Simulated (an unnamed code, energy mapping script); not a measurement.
# SrMn2As2: exchange couplings from total energies

Wanted: the magnetic order of SrMn2As2, its couplings and an estimate of its ordering temperature, by PBE.

Method: PBE; plane waves, collinear spin, no spin–orbit coupling, in the unnamed code.

In doubt: warnings of the run leave room for a lower electronic state (steps 2, 3), so energies may not be the lowest and differences between runs may mislead.

## Step 1: The starting structure

Symmetry: P-3m1, No. 164, trigonal system. Conventional cell: a = 4.076 Å, b = 4.076 Å, c = 7.351 Å, α = 90.00°, β = 90.00°, γ = 120.00°. Nearest to Sr lie 6 As at 3.14 Å. Mn has 4 As at 2.43 to 2.48 Å nearest. Nearest to As lie 4 Mn at 2.43 to 2.48 Å and 3 Sr at 3.14 Å. Farther neighbours are not listed.

The cell comes from a database of computed structures, and need not be the one that the compound takes in experiment.

A plain semilocal functional is the cheapest rung. It tends to spread open shells too far.

## Step 2: Probe run

One run in the crystal's own cell, under PBE with U = 3.6 eV on Mn d, ortho-atomic projectors, shows which elements keep a moment. Transition or f elements with 0.3 μB or more enter the spin model; moments induced on other atoms do not.

File input.yaml:

```yaml
crystal:
  lattice:
    - [4.076309988, 0.0, 0.0]
    - [-2.038154994, 3.530188003, 0.0]
    - [0.0, 0.0, 7.351467]
  atoms:
    - { symbol: Sr, position: [0.0, 0.0, 0.0] }
    - { symbol: Mn, position: [0.666666667, 0.333333333, 0.387683], spin: 3.5 }
    - { symbol: Mn, position: [0.333333333, 0.666666667, 0.612317], spin: 3.5 }
    - { symbol: As, position: [0.666666667, 0.333333333, 0.717957] }
    - { symbol: As, position: [0.333333333, 0.666666667, 0.282043] }
magnetization:
  spin_polarized: true
kpoints:
  mp_grid: { grid: [9, 9, 4] }
hamiltonian:
  xc: pbe
  hubbard:
    sites: [{ species: Mn, l: d, u_eff: 3.6 }]
    projectors: ortho-atomic
scf:
  occupations: { method: fermi_dirac, width: 0.1 }
output:
  eigenvalues: true
```

On the command line:

```
$ dft run input.yaml --threads 4 --pin off --max-ram 8192MiB --backend cpu --events-out ev --progress --plain --runs-dir out
```

Numbers of over 12 decimals in the logs are rounded to 6 here.

Output:

```text
Engine: dft, aarch64-unknown-linux-gnu
Pseudopotentials: kind: paw
Pseudopotential: Sr, paw, valence charge 10, recommended cutoff 420 eV (normal), Sr.paw
Pseudopotential: Mn, paw, valence charge 15, recommended cutoff 420 eV (normal), Mn.paw
Pseudopotential: As, paw, valence charge 15, recommended cutoff 420 eV (normal), As.paw
Functional definition: PBE
  parameter kappa = 0.804
  parameter beta = 0.066725
  exchange = pbe_x(kappa = kappa, mu = beta*pi^2/3)
  correlation = pbe_c(beta = beta)
Crystal: 5 atoms, lattice volume = 105.789 Å³
Basis set: ecut = 420 eV, 2053 PW (Γ)
Bands: 47, of which v1, the nominal top of the filled ones, is band 35 counted from 1 (34 counted from 0)
Symmetry: 12 space group operations
Space group: P-3m1 (ITA 164), of the structure as read, at distance tolerance 4.7e-5 Å
Magnetic group: BNS 164.85 (UNI 1315), of the structure as read, at distance tolerance 4.7e-5 Å
k-points: 43 of 324
Non-local potential: Sr, projectors of the file, l = 0: 3, l = 1: 2, l = 2: 2
Non-local potential: Mn, projectors of the file, l = 0: 3, l = 1: 2, l = 2: 3, l = 3: 1
Non-local potential: As, projectors of the file, l = 0: 2, l = 1: 2, l = 2: 3, l = 3: 1
PAW form: soft (Blöchl's): semilocal exchange-correlation on the pseudo side does not see the compensation charge
PAW one-centre angular grid: Sr, 110 points (default); XC on 64 Gauss nodes
PAW one-centre angular grid: Mn, 590 points (default); XC on 64 Gauss nodes
PAW one-centre angular grid: As, 590 points (default); XC on 64 Gauss nodes
Initial density: superposition of atomic densities (chi_scale 0.1, normalization cell, long waves kept (reshape's long-wave potential 0.12 eV rms))
Starting moments: Σ|m| = 7 μB on 2 of 5 sites
Initial wavefunctions: pseudopotential atomic-orbital guess
Functional: x = pbe(κ = 0.804, μ = 0.219515), c = pbe(β = 0.066725)
SCF iter   1: F=—  HF=-21053.289388 eV  |F-HF|=—  |Δ(HF+E_count)|=         —  Δρ=6.09e-2 (↑6.09e-2 ↓2.93e-2)  dr2=5.02e0  dr2_m=1.48e0  M=8.488 μB ∫|m|=8.674 μB  β_m=1.00  ethr=3.10e-3  ⟨swp⟩=7.6  Hψ=17821  notcnv=0  defer=7
preconditioner: auto → Kerker (q_TF=auto, 2.547 Å⁻¹)  [metal: Δε(μ)=0.007 eV  Ē_g=10.198 eV  σ=0.100 eV  W_gap=0.02  n_scr=34 (ndim 8)  ℏωp=20.4 eV  f_vac=0.000  D(μ)=4.62/eV (n_scr^D=36)]
spin=Collinear: Kerker preconditioning applied to the charge; magnetization (m = ρ↑ − ρ↓) channel mixes plain (no charge-response kernel on spin).
SCF iter   2: F=—  HF=-21052.988616 eV  |F-HF|=—  |Δ(HF+E_count)|=   3.01e-1  Δρ=1.93e-2 (↑1.93e-2 ↓1.81e-2)  dr2=3.83e0  dr2_m=1.23e-1  M=9.070 μB ∫|m|=9.296 μB  β_m=1.00  ethr=3.10e-3  ⟨swp⟩=2.4  Hψ=6559  notcnv=0  defer=115
[...]
SCF iter  18: F=-21053.348008 eV  HF=-21053.348008 eV  |F-HF|=4.29e-9  |Δ(HF+E_count)|=   1.09e-7  Δρ=2.81e-6 (↑2.30e-6 ↓2.81e-6)  dr2=4.58e-8  dr2_m=6.64e-10  M=9.532 μB ∫|m|=9.688 μB  ethr=1.43e-10  ⟨swp⟩=9.1  Hψ=14438  notcnv=0
SCF 1 converged in 18 iterations: F = -21053.348008 eV  dr2 = 4.58e-8
[...]
the search or the solves at the SCF's close seem to have found levels that the self-consistency loop had missed (the run counts 1). By its estimate they hold under 1e-12 electrons; where the run keeps them, the occupations were computed again with them
WARN: an SCF from antiferromagnetic starting moments (0.00, -4.30, 4.30, 0.00, 0.00 Bohr magnetons, atom by atom) was not made, by what the run has read of turns of its moments that order reads lower: the deck asks for what bars it, or types moments that do (magnetization.spin_polarized, in the input reference, names some of the keys), or the run goes by scf.lower_state_search: light, the default, which as a rule tries one only behind a close that has lost an order of both signs, or on which an open d or half-filled 4f shell of a PAW file has lost a moment that was set nearer to Hund's than to what is left; [rest of the remark cut]
SCF converged after 18 iterations
Magnetization: 9.5325 μB (39.7662 up, 30.2338 down)
Absolute magnetization: 9.6909 μB (∫|ρ↑−ρ↓|, with the PAW one-centre terms)
Spin contamination: 0.1604 ħ² per cell (⟨S²⟩ above its minimum at these occupations)
Per-site moments (μB) at R_I (Å): [(0.070541, 1.293822), (4.123447, 1.001549), (4.123447, 1.001549), (-0.010928, 1.001549), (-0.010928, 1.001549)]
Free energy (F): -21053.348008 eV
Harris-Foulkes:  -21053.348008 eV  (|F-HF|=4.29e-9)
Internal energy: -21053.295988 eV  (E = F + TS)
E sigma→0 (E₀):  -21053.321998 eV
Entropy (-TS):   -0.052020 eV (-10.404 meV/atom)
Fermi energy:    11.543750 eV
--- Per-component energies (eV) ---
  E_band       = -1116.885233
  E_kinetic    = 1058.811691
  E_local      = -10011.742411  (includes V_loc(G=0)·N_el)
  E_nonlocal   = -638.070495
  E_hartree    = 4644.314191
  E_xc         = -559.721642
  E_vxc        = -612.435995  (∫ρ·V_xc dr)
  E_hubbard    = 1.802899  (on-site DFT+U / exact-exchange correction)
  E_vhub       = -15.877121  (the Hubbard potential's part of the band-sum identity)
  E_paw        = -8974.518348  (= ΣΔE_a)
  E_vpaw       = -186.205220  (= ΣTr[D̂ρ^β])
  E_aug_tail   = -0.000002  (compensation charges beyond the density's cutoff)
  E_ewald      = -6574.171872
  E_smearing   = -0.052020  (= −TS)
  E_closure    = -0.000000  (closes the sum)
  Σ components = -21053.348008   (vs F -21053.348008, Δ=0.00e0)
--- Band table (eV; the first three rows and the last of 86) ---
  k-point 0 ↑: bands = [... 31 lower, 6.0583, 6.5807, 6.5807, 6.6363, 11.0021, 11.0021, 12.0926, 12.3013, ... 8 higher]
  k-point 1 ↑: bands = [... 31 lower, 6.1509, 6.5719, 6.5719, 6.8808, 10.7554, 11.1447, 11.1447, 12.1276, ... 8 higher]
  k-point 2 ↑: bands = [... 31 lower, 6.2554, 6.5631, 6.5631, 7.2641, 10.0528, 11.4878, 11.4878, 11.6290, ... 8 higher]
  k-point 42 ↓: bands = [... 31 lower, 12.2102, 12.2102, 12.4017, 13.0891, 13.5236, 13.5236, 14.0656, 14.0656, ... 8 higher]
Occupation matrices written to <dir>
```

Run time: 12 s. Hardware: 4 threads of Arm Neoverse V2, shared host; peak memory 0.69 GiB.

Spin moment in the sphere by atom:

```
atom  spin moment in the sphere (μB)
 Sr1                            0.07
 Mn2                            4.12
 Mn3                            4.12
 As4                           -0.01
 As5                           -0.01
```

The run ends ferromagnetic; Mn carries the moments.

## Step 3: Run 1 (parallel; cell A, 5 atoms)

The parallel order is the zero of energy for this cell and mesh.

input.yaml: that of step 2 with these lines changed.

```diff
@@ -17,5 +17,2 @@
   xc: pbe
-  hubbard:
-    sites: [{ species: Mn, l: d, u_eff: 3.6 }]
-    projectors: ortho-atomic
 scf:
@@ -24 +21,5 @@
   eigenvalues: true
+  write_density: true
+  write_potential: true
+  elf: true
+  volumetric_format: npy
```

Output:

```text
[...]
Crystal: 5 atoms, lattice volume = 105.789 Å³
Basis set: ecut = 420 eV, 2053 PW (Γ)
Bands: 47, of which v1, the nominal top of the filled ones, is band 35 counted from 1 (34 counted from 0)
Symmetry: 12 space group operations
[...]
k-points: 43 of 324
[...]
Starting moments: Σ|m| = 7 μB on 2 of 5 sites
[...]
SCF iter   1: F=—  HF=-21056.133269 eV  |F-HF|=—  |Δ(HF+E_count)|=         —  Δρ=2.56e-2 (↑2.56e-2 ↓2.06e-2)  dr2=5.17e0  dr2_m=9.01e-2  M=6.679 μB ∫|m|=7.226 μB  β_m=0.30  ethr=3.10e-3  ⟨swp⟩=7.7  Hψ=17893  notcnv=0  defer=6
[...]
SCF iter  14: F=-21056.434537 eV  HF=-21056.434537 eV  |F-HF|=1.78e-10  |Δ(HF+E_count)|=   3.56e-9  Δρ=4.01e-7 (↑4.01e-7 ↓2.75e-7)  dr2=5.83e-10  dr2_m=1.38e-11  M=5.831 μB ∫|m|=6.434 μB  ethr=7.16e-12  ⟨swp⟩=9.4  Hψ=13147  notcnv=0
SCF 1 converged in 14 iterations: F = -21056.434537 eV  dr2 = 5.83e-10
[...]
SCF converged after 14 iterations
Magnetization: 5.8310 μB (37.9155 up, 32.0845 down)
Absolute magnetization: 6.4297 μB (∫|ρ↑−ρ↓|, with the PAW one-centre terms)
[...]
Per-site moments (μB) at R_I (Å): [(0.010975, 1.293822), (2.754993, 1.001549), (2.754993, 1.001549), (-0.092225, 1.001549), (-0.092225, 1.001549)]
Free energy (F): -21056.434537 eV
[...]
Internal energy: -21056.288905 eV  (E = F + TS)
E sigma→0 (E₀):  -21056.361721 eV
Entropy (-TS):   -0.145632 eV (-29.126 meV/atom)
Fermi energy:    10.940704 eV
[...]
--- Band table (eV; the first three rows and the last of 86) ---
  k-point 0 ↑: bands = [... 31 lower, 8.8866, 9.3013, 9.7068, 9.7068, 11.6716, 11.6716, 12.2570, 12.5540, ... 8 higher]
  k-point 1 ↑: bands = [... 31 lower, 8.9149, 9.2931, 9.6834, 9.6834, 11.2677, 11.7758, 11.7758, 12.6362, ... 8 higher]
  k-point 2 ↑: bands = [... 31 lower, 8.9441, 9.2852, 9.6593, 9.6593, 10.8300, 12.0105, 12.0105, 12.2288, ... 8 higher]
  k-point 42 ↓: bands = [... 31 lower, 10.9048, 11.0456, 11.0456, 11.8683, 12.2332, 12.2332, 12.7343, 12.7343, ... 8 higher]
```

Wall time 9.8 s (4 threads); peak memory 0.64 GiB.

Spin moment in the sphere by atom:

```
atom  spin moment in the sphere (μB)
 Sr1                            0.01
 Mn2                            2.75
 Mn3                            2.75
 As4                           -0.09
 As5                           -0.09
```

The run ends ferromagnetic.

Spin density in the ac plane at fractional y = 0.333, with atoms of Mn and As within 0.2 Å of it.

Ten even steps from '0' (0.0 e/Å³) to '9' (5.0 e/Å³), each cell a mean:
```
00000000000000
00000000000000
00000000000000
00000000000000
00000000000000
00000000000000
00000000000000
00000000000000
00000000000000
00000000000000
00000000000000
00000000000000
00000000111000
00000001475100
00000001697200
00000000243100
00000000011000
00000000000000
00000000000000
00000000000000
00000000000000
00000000000000
00000000000000
00000000000000
```
Columns run along a (4.1 Å), rows up along c (7.4 Å). Atoms in or near the plane, at fractional coordinates: Mn at (0.67, 0.39), As at (0.67, 0.72).

ELF in the ac plane at fractional y = 0.333, with atoms of Mn and As within 0.2 Å of it. It is the smooth field of the valence electrons, not physical close to the nuclei.

Ten even steps from '_' (0.04) to '@' (0.88), each cell a mean:
```
__..::::______..--==--::____
____....____..==**##**++::__
__________..++##%%%%%%##++--
::..____::==##%%######%%##**
++::..::==**####**++**######
++--::::++####**--::::++####
++--::::==**##++::::..==####
==::....--**##**--::::++****
--..__..::++****++++++******
::..____..--**************==
::..__....--==============--
::::....::::::..........::::
::::::::::::..::==++==--....
::--====--....==%%@@%%++....
--++++++==::..==%%@@@@**::..
++******++--..--##%%##++..::
**********==::::--====::..--
**********++--..........::==
**********++==::......::--++
============----::::::::--==
............::::::::::::::..
________________........____
__......__________..________
__::--::..______......______
```
Columns run along a (4.1 Å), rows up along c (7.4 Å). Atoms in or near the plane, at fractional coordinates: Mn at (0.67, 0.39), As at (0.67, 0.72).

## Step 4: Compensated +− start in cell A (5 atoms)

This order reverses 3 of the 3 neighbours at 2.88 Å, 0 of the 6 neighbours at 4.08 Å and 3 of the 3 neighbours at 4.99 Å, counted for an average magnetic atom.

input.yaml: that of step 3 with these lines changed.

```diff
@@ -8,3 +8,3 @@
     - { symbol: Mn, position: [0.666666667, 0.333333333, 0.387683], spin: 3.5 }
-    - { symbol: Mn, position: [0.333333333, 0.666666667, 0.612317], spin: 3.5 }
+    - { symbol: Mn, position: [0.333333333, 0.666666667, 0.612317], spin: -3.5 }
     - { symbol: As, position: [0.666666667, 0.333333333, 0.717957] }
```

Output:

```text
[...]
Crystal: 5 atoms, lattice volume = 105.789 Å³
Basis set: ecut = 420 eV, 2053 PW (Γ)
Bands: 47, of which v1, the nominal top of the filled ones, is band 35 counted from 1 (34 counted from 0)
Symmetry: 6 space group operations
[...]
k-points: 43 of 324 (time reversal used)
[...]
Starting moments: Σ|m| = 7 μB on 2 of 5 sites
Starting magnetic order: antiferromagnet; an inversion exchanges its spin sublattices: spin-degenerate at every k-point
[...]
SCF iter   1: F=—  HF=-21056.654392 eV  |F-HF|=—  |Δ(HF+E_count)|=         —  Δρ=2.78e-2 (↑2.78e-2 ↓2.78e-2)  dr2=4.45e0  dr2_m=3.42e-1  M=0.000 μB ∫|m|=7.667 μB  β_m=0.30  ethr=3.10e-3  ⟨swp⟩=7.3  Hψ=18086  notcnv=0  defer=26
[...]
SCF iter  13: F=-21056.936531 eV  HF=-21056.936531 eV  |F-HF|=5.13e-8  |Δ(HF+E_count)|=   1.42e-8  Δρ=3.72e-6 (↑3.68e-6 ↓3.72e-6)  dr2=5.92e-8  dr2_m=1.67e-10  M=-0.000 μB ∫|m|=7.641 μB  ethr=1.43e-10  ⟨swp⟩=8.7  Hψ=13809  notcnv=0
SCF 1 converged in 13 iterations: F = -21056.936531 eV  dr2 = 5.92e-8
[...]
SCF converged after 13 iterations
Magnetization: -0.0000 μB (35.0000 up, 35.0000 down)
Absolute magnetization: 7.6447 μB (∫|ρ↑−ρ↓|, with the PAW one-centre terms)
[...]
Per-site moments (μB) at R_I (Å): [(-1.774960598933921e-8, 1.293822), (3.300892, 1.001549), (-3.300893, 1.001549), (0.017768, 1.001549), (-0.017768, 1.001549)]
Free energy (F): -21056.936531 eV
[...]
Internal energy: -21056.862226 eV  (E = F + TS)
E sigma→0 (E₀):  -21056.899378 eV
Entropy (-TS):   -0.074306 eV (-14.861 meV/atom)
Fermi energy:    11.147781 eV
[...]
--- Band table (eV; the first three rows and the last of 86) ---
  k-point 0 ↑: bands = [... 31 lower, 9.2942, 10.5185, 11.4536, 11.4536, 12.3062, 12.3062, 12.3862, 13.2726, ... 8 higher]
  k-point 1 ↑: bands = [... 31 lower, 9.3361, 10.2127, 11.3870, 11.3870, 12.1781, 12.3222, 12.3222, 13.7470, ... 8 higher]
  k-point 2 ↑: bands = [... 31 lower, 9.3798, 9.9424, 11.3176, 11.3176, 12.1067, 12.3491, 12.3491, 13.5585, ... 8 higher]
  k-point 42 ↓: bands = [... 31 lower, 9.0179, 9.2125, 9.5756, 9.6698, 11.4794, 11.8122, 11.9842, 12.7033, ... 8 higher]
```

Wall time 17 s (4 threads); peak memory 0.63 GiB.

Spin moment in the sphere by atom:

```
atom  spin moment in the sphere (μB)
 Sr1                            0.00
 Mn2                            3.30
 Mn3                           -3.30
 As4                            0.02
 As5                           -0.02
```

The run ends antiferromagnetic, 268.83 meV a magnetic atom below the parallel order of its cell (energies taken at zero occupation width, not the printed F).

Spin density in the ac plane at fractional y = 0.333, with atoms of Mn and As within 0.2 Å of it.

Values in e/Å³, 24 rows by 14 columns, each cell a mean:
```
 0.0  0.0  0.0  0.0  0.0  0.0  0.0  0.0  0.0  0.0  0.0  0.0  0.0  0.0
 0.0  0.0  0.0  0.0  0.0  0.0  0.0  0.0  0.0  0.0  0.0  0.0  0.0  0.0
 0.0  0.0  0.0  0.0  0.0  0.0  0.0  0.0  0.0  0.0  0.0  0.0  0.0  0.0
 0.0  0.0  0.0  0.0  0.0  0.0  0.0  0.0  0.0  0.0  0.0  0.0  0.0  0.0
 0.0  0.0  0.0  0.0  0.0  0.0  0.0  0.0  0.0  0.0  0.0  0.0  0.0  0.0
 0.0  0.0  0.0  0.0  0.0  0.0  0.0  0.0  0.0  0.0  0.0  0.0  0.0  0.0
 0.0  0.0  0.0  0.0  0.0  0.0  0.0  0.0  0.0  0.0  0.0  0.0  0.0  0.0
 0.0  0.0 -0.1  0.0  0.0  0.0  0.0  0.0  0.0  0.0  0.0  0.0  0.0  0.0
 0.0 -0.1 -0.1 -0.1  0.0  0.0  0.0  0.0  0.0  0.0  0.0  0.0  0.0  0.0
 0.0 -0.1 -0.1 -0.1  0.0  0.0  0.0  0.0  0.0  0.0  0.0  0.0  0.0  0.0
 0.0  0.0 -0.1 -0.1  0.0  0.0  0.0  0.0  0.0  0.0  0.0  0.0  0.0  0.0
 0.0  0.0  0.0  0.0  0.0  0.0  0.0  0.1  0.2  0.2  0.2  0.1  0.0  0.0
 0.0  0.0  0.0  0.0  0.0  0.0  0.1  0.2  0.7  1.0  0.8  0.4  0.1  0.1
 0.0  0.0  0.0  0.0  0.0  0.1  0.2  0.6  2.5  4.2  3.1  1.2  0.3  0.1
 0.0  0.0  0.0  0.0  0.0  0.1  0.2  0.8  3.5  6.0  4.3  1.6  0.3  0.1
 0.0  0.0  0.0  0.0  0.0  0.0  0.2  0.5  1.8  3.0  2.2  0.9  0.2  0.1
 0.0  0.0  0.0  0.0  0.0  0.0  0.1  0.2  0.5  0.8  0.6  0.3  0.1  0.0
 0.0  0.0  0.0  0.0  0.0  0.0  0.0  0.1  0.1  0.2  0.2  0.1  0.0  0.0
 0.0  0.0  0.0  0.0  0.0  0.0  0.0  0.0  0.1  0.1  0.1  0.0  0.0  0.0
 0.0  0.0  0.0  0.0  0.0  0.0  0.0  0.0  0.0  0.0  0.0  0.0  0.0  0.0
 0.0  0.0  0.0  0.0  0.0  0.0  0.0  0.0  0.0  0.0  0.0  0.0  0.0  0.0
 0.0  0.0  0.0  0.0  0.0  0.0  0.0  0.0  0.0  0.0  0.0  0.0  0.0  0.0
 0.0  0.0  0.0  0.0  0.0  0.0  0.0  0.0  0.0  0.0  0.0  0.0  0.0  0.0
 0.0  0.0  0.0  0.0  0.0  0.0  0.0  0.0  0.0  0.0  0.0  0.0  0.0  0.0
```
Columns run along a (4.1 Å), rows up along c (7.4 Å). Atoms in or near the plane, at fractional coordinates: Mn at (0.67, 0.39), As at (0.67, 0.72).

ELF in the ac plane at fractional y = 0.333, with atoms of Mn and As within 0.2 Å of it. It is the smooth field of the valence electrons, not physical close to the nuclei.

Ten even steps from '_' (0.04) to '@' (0.88), each cell a mean:
```
__..::::______..--==--::____
____....____..==**##**++::__
__________::++##%%%%%%%%**--
::..____::==##%%######%%##**
++::....==**####**++**######
**--::::++####**--::::++####
++--..::==####++..::..==####
==::....--**##**--::::++####
--......::++******++++**##**
::......::==**************==
::......::--==============--
::::....::::::..::::::..::::
::::::::::::..::==++==--....
----====--....==%%@@%%++::..
--++++++==::..==%%@@@@**::..
++******++--..--##%%##++..::
**********==....--++==::..--
**######**++--..........::==
**********++==::......::--++
============--::::::::::--==
..............::::::::::....
________________........____
__......____________________
__::--::..______......______
```
Columns run along a (4.1 Å), rows up along c (7.4 Å). Atoms in or near the plane, at fractional coordinates: Mn at (0.67, 0.39), As at (0.67, 0.72).

## Step 5: A changed input

The input is changed once more, to see how this run answers a poor choice.

input.yaml: that of step 4 with these lines changed.

```diff
@@ -18,8 +18,6 @@
 scf:
-  occupations: { method: fermi_dirac, width: 0.1 }
+  occupations: { method: fermi_dirac, width: 0.3 }
+  n_extra_bands: 0
+  max_iter: 80
 output:
   eigenvalues: true
-  write_density: true
-  write_potential: true
-  elf: true
-  volumetric_format: npy
```

Output:

```text
Error: inconsistent input (scf.n_extra_bands, scf.occupations.method): n_bands = 35 leaves no empty band above the 35 bands per channel that the deck's 70 electrons occupy, and the occupations search for the Fermi level (a smearing at a finite width, or tetrahedra): a level found among occupied bands alone can fill a metal as an insulator; raise scf.n_extra_bands until at least 36 bands are solved (omitted, it auto-derives to 51) (see scf.n_extra_bands in the input reference)
```

Wall time 0.05 s (4 threads); peak memory 0.084 GiB.

The program refused the input before any cycle.

The program's message: “Error: inconsistent input (scf.n_extra_bands, scf.occupations.method): n_bands = 35 leaves no empty band above the 35 bands per channel that the deck's 70 electrons occupy, and the occupations search …”

The change that led to it: scf.n_extra_bands = 0 and scf.occupations = {"method": "fermi_dirac", "width": 0.3}.

(Part 1 of 2 ends here.)

[Logs and program files are shortened in this print: banners, set-up blocks, solver, clock and traceback lines can be left out without a mark of their own.]

[Logs are printed without paths, hosts, clocks, repeated set-up lines and the standing remarks that a program may print on its own settings, such as how far it seeks lower states.]

[Hosts, paths, dates, database ids (printed as entryN), source tags and the programs' standing remarks are cut or masked in the printed files.]

[Where a cell is said to come from a database of computed structures, the database is the Materials Project.]
